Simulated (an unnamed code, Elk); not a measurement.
# Polarisability and absorbance of two-dimensional SnS2 (model structure), part 3 of 3

Wanted: the polarisability per area and the absorbance of a SnS2 (model structure) sheet. The structure is a model built here, which may or may not match a known phase. The cell is first relaxed with the unnamed code.

Elk 11.2.3 (patched build); DFT, PBE, all-electron APW+lo, Dirac cores, scalar-relativistic bands, independent-particle optical response without local fields.

So far. Step 3 (Ground state): There is a gap, 1.45 eV on this mesh (points off the mesh can give less), so no carriers' term is needed.

**4. Independent particles**

The spectrum is a sum over vertical transitions between filled and empty bands at the fixed density, so many empty bands are needed.

This step: DFT, PBE, all-electron APW+lo, Dirac cores, scalar-relativistic bands, independent-particle optical response without local fields (Elk 11.2.3 (patched build)).

Contents of elk.in:

```
tasks
  121

optcomp
  1 1
  3 3

xctype
  20

nempty
  30

lorbcnd
  .true.

rgkmax
  7.0

swidth
  0.0036749

wplot
  400 100 0
  0.0 0.55124

sppath
  './'

avec
  7.151081544201 0.000000000000 0.000000000000
  0.000000000000 7.151081544201 0.000000000000
  0.000000000000 0.000000000000 35.545694622605

atoms
  2
  'Sn.in'
  1
  0.000000000000 0.500000000000 0.500000000000   0.000 0.000 0.000
  'S.in'
  2
  1.000000000000 0.000000000000 0.581797227300   0.000 0.000 0.000
  0.500000000000 0.500000000000 0.418202772700   0.000 0.000 0.000

ngridk
  15 15 1
```

On the command line:

```bash
$ OMP_NUM_THREADS=4 elk
```

Output:

```text
┌─────────────────────────────────┐
│ Elk code version 11.2.3 started │
└─────────────────────────────────┘

Info(readinput): the functional depends on the density's gradient
 muffin-tin radial points multiplied by    2.00000
 (not where nrmtscf is given)

┌────────────────────┐
│ Current task : 121 │
└────────────────────┘
Info(checkmt): changed muffin-tin radius of species 1 (Sn) from   2.6000 to   2.4692
Info(checkmt): changed muffin-tin radius of species 2 (S) from   2.2000 to   2.0893

Info(findsymcrys): atomic basis shift (lattice) :
   0.000000000      0.5000000000      0.5000000000
See GEOMETRY.OUT for new atomic positions

Info(dielectric):
 dielectric tensor written to EPSILON_ij.OUT
 optical conductivity written to SIGMA_ij.OUT
 for components
  i = 1, j = 1
  i = 3, j = 3

┌──────────────────┐
│ Elk code stopped │
└──────────────────┘
```

Numbers from this step:

```
static polarisability along x : 2.470 Å
strongest absorbance peak     : 4.964 eV
peak absorbance               : 13.89 %
```

The absorbance of the free sheet, E ∥ x has structure finer than the step of the table below, so its rows give means over 0.25 eV, whole bins alone (the curve runs from 0 to 15.0 eV). Peaks (eV: height): 4.088: 12.7, 4.388: 11.7, 4.950: 13.9, 6.562: 11.9, 7.987: 13.1, 9.150: 11.1, 10.875: 9.42.

Values under the direct gap are tails of Lorentzian lines. Table of absorbance of the free sheet, E ∥ x by photon energy; means over each step:

```
photon energy (eV)  absorbance of the free sheet, E ∥ x (%)
              0.25                                  0.00117
              0.50                                  0.00466
              0.75                                   0.0114
              1.00                                   0.0238
              1.25                                   0.0505
              1.50                                    0.143
              1.75                                    0.608
              2.00                                     1.13
              2.25                                    0.929
              2.50                                    0.505
              2.75                                    0.616
              3.00                                    0.852
              3.25                                     1.42
              3.50                                     1.97
              3.75                                     5.35
              4.00                                     11.0
              4.25                                     10.3
              4.50                                     8.66
              4.75                                     9.69
              5.00                                     13.4
              5.25                                     10.8
              5.50                                     10.8
              5.75                                     9.29
              6.00                                     6.57
              6.25                                     8.14
              6.50                                     10.9
              6.75                                     10.7
              7.00                                     10.0
              7.25                                     10.4
              7.50                                     11.2
              7.75                                     11.4
              8.00                                     12.6
              8.25                                     11.5
              8.50                                     9.15
              8.75                                     7.51
              9.00                                     9.51
              9.25                                     9.90
              9.50                                     7.76
              9.75                                     6.88
             10.00                                     6.19
             10.25                                     5.80
             10.50                                     6.99
             10.75                                     8.56
             11.00                                     8.48
             11.25                                     7.40
             11.50                                     6.07
             11.75                                     4.79
             12.00                                     4.05
             12.25                                     3.52
             12.50                                     3.31
             12.75                                     2.85
             13.00                                     3.19
             13.25                                     3.10
             13.50                                     2.99
             13.75                                     2.99
             14.00                                     2.98
             14.25                                     2.63
             14.50                                     2.82
             14.75                                     2.70
```

The Im polarisability per area, E ∥ x has structure finer than the step of the table below, so its rows give means over 0.5 eV, whole bins alone (the curve runs from 0 to 15.0 eV). Peaks (eV: height): 1.99: 1.01, 4.05: 5.62, 4.39: 4.78, 4.95: 5.14, 6.56: 3.24, 9.11: 2.15.

Values under the direct gap are tails of Lorentzian lines. The Im polarisability per area, E ∥ x by photon energy; means over each step:

```
photon energy (eV)  Im polarisability per area, E ∥ x (Å)
               0.5                                 0.0144
               1.0                                 0.0385
               1.5                                  0.193
               2.0                                  0.804
               2.5                                  0.384
               3.0                                  0.484
               3.5                                   1.06
               4.0                                   4.30
               4.5                                   3.45
               5.0                                   4.49
               5.5                                   3.38
               6.0                                   2.04
               6.5                                   2.81
               7.0                                   2.57
               7.5                                   2.61
               8.0                                   2.70
               8.5                                   1.91
               9.0                                   1.79
               9.5                                   1.44
              10.0                                   1.04
              10.5                                   1.12
              11.0                                   1.31
              11.5                                  0.897
              12.0                                  0.554
              12.5                                  0.419
              13.0                                  0.385
              13.5                                  0.364
              14.0                                  0.335
              14.5                                  0.307
```

Table of Re polarisability per area, E ∥ x by photon energy:

```
photon energy (eV)  Re polarisability per area, E ∥ x (Å)
               0.0                                   2.47
               0.5                                   2.50
               1.0                                   2.62
               1.5                                   2.94
               2.0                                   2.72
               2.5                                   2.68
               3.0                                   3.40
               3.5                                   4.45
               4.0                                   4.53
               4.5                                  0.751
               5.0                                  0.992
               5.5                                 0.0940
               6.0                                  0.208
               6.5                                  0.779
               7.0                                -0.0670
               7.5                                -0.0491
               8.0                                 -0.663
               8.5                                  -1.35
               9.0                                 -0.502
               9.5                                  -1.24
              10.0                                 -0.999
              10.5                                 -0.549
              11.0                                  -1.16
              11.5                                  -1.22
              12.0                                  -1.07
              12.5                                 -0.916
              13.0                                 -0.727
              13.5                                 -0.701
              14.0                                 -0.663
              14.5                                 -0.569
```

**5. What came out**

```yaml
static_polarisability_along_x: 2.47 Å
strongest_absorbance_peak: 4.96 eV
peak_absorbance: 13.9 %
```

**Reading.** At this level (PBE, independent particles) the SnS2 sheet has a static in-plane polarisability of 2.47 Å and absorbs 1.0 % of green light at normal incidence. In the base run the highest peak of the absorbance is 13.9 % of normally incident light, at 4.96 eV (E ∥ x, up to 15 eV). On the mesh the gap is 1.45 eV and the least direct gap 1.71 eV, so on this mesh the band edges lie at different points. Excitons and phonon-assisted transitions are missing, and so are local fields; PBE gaps are as a rule too small, which pulls the onset down and the polarisability up. Spin-orbit coupling is left out although heavy atoms are present. The sum runs over mesh points, so small or evenly spaced maxima can still be ripples of the mesh. In the base run the cell is 18.8 Å high, and the in-plane polarisability is (ε − 1) times that height over 4π; a run in another cell uses its own height. Besides steps told in other documents, this task had 3 steps that ran out of time; those not told in a step above aren't shown.

[Machine, clock and banner lines and Python warnings are left out of the logs.]

[Logs are printed without paths, hosts, clocks, repeated set-up lines and the standing remarks that a program may print on its own settings, such as how far it seeks lower states.]

[Hosts, paths, dates, database ids (printed as entryN), source tags and the programs' standing remarks are cut or masked in the printed files.]
